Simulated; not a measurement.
# Settings and their price: amorphous Si0.7Ge0.3 (77 atoms)

Density of this cell: 3.20 g/cm³. The cell holds 77 atoms: 54 Si and 23 Ge. Its edges and angles: a = 11.826 Å, b = 11.826 Å, c = 11.826 Å, α = 90.0°, β = 90.0°, γ = 90.0°. 77 atoms (54 Si, 23 Ge) placed at random at 3.2 g/cm³, melted at 3500 K for 10 ps at fixed volume with the Tersoff potential (Tersoff, Phys. Rev. B 39, 5566 (1989)). Quenched from 3500 K to 500 K at 20 K/ps and fixed volume, annealed at 1200 K for 50 ps, held 5 ps, then minimised at fixed cell.

Geometry: as built.

Reference run: Kohn-Sham DFT, PBE, PAW (set soft_2), plane waves, cutoff 420 eV, Γ point, gaussian smearing of 0.05 eV.

| Item | Value |
| --- | --- |
| r.m.s. force component | 0.2475 eV/Å |
| pressure | 0.09512 GPa |
| gap (highest filled to lowest empty level) | 0.0429 eV |
| SCF cycles | 11 |
| time | 27 s on 4 threads of Arm Neoverse V1, shared host |

In doubt: the hybrid run may have settled on a false gap or state (in some of the runs), so the values of those runs are not to be relied on; a hybrid run on one k-point (in some of the runs), which bears on gaps, levels and energies.

**Question.** The same geometry is run again with each of these changes. How far do the results move, and how long does each run take?
- functional HSE06
- functional r2SCAN (500 eV)
- functional LDA
- functional PBE0
- functional PBEsol
- hamiltonian.pseudopotentials.accuracy = "standard" and hamiltonian.pseudopotentials.kind = "nc"

Differences are against the plane-wave reference (Kohn-Sham DFT, PBE, PAW (set soft_2), plane waves), whose r.m.s. force component is 0.247 eV/Å. Times are for 4 threads of Arm Neoverse V1, shared host. The reference's time includes grids, which some other runs skip.

```csv
run,"Δ force, r.m.s. (meV/Å)",share of r.m.s. force (%),Δ pressure (GPa),cycles,time,host memory (GiB)
reference,-,-,-,11,27 s,1.9
functional HSE06,83.6,33.8,-1.87,91,16 min,4.9
functional r2SCAN (500 eV),76.5,30.9,-1.66,12,77 s,4.3
functional LDA,49.8,20.1,-3.60,12,24 s,1.8
functional PBE0,93.1,37.6,-2.10,95,17 min,4.8
functional PBEsol,30.1,12.2,-2.16,12,25 s,1.9
hamiltonian.pseudopotentials.accuracy = "standard" and hamiltonian.pseudopotentials.kind = "nc",3.81,1.54,0.029,17,95 s,5.7
```

Among the changes of functional, dispersion, potentials or spin set against this reference that can be judged, functional r2SCAN (500 eV) moves the forces most, by 77 meV/Å r.m.s. (31 %). Left aside, for changing more than the model or being in doubt: functional HSE06 (84 meV/Å), functional PBE0 (93 meV/Å) and hamiltonian.pseudopotentials.accuracy = "standard" and hamiltonian.pseudopotentials.kind = "nc" (3.8 meV/Å). 

[Logs are printed without paths, hosts, clocks, repeated set-up lines and the standing remarks that a program may print on its own settings, such as how far it seeks lower states.]

[Hosts, paths, dates, database ids (printed as entryN), source tags and the programs' standing remarks are cut or masked in the printed files.]
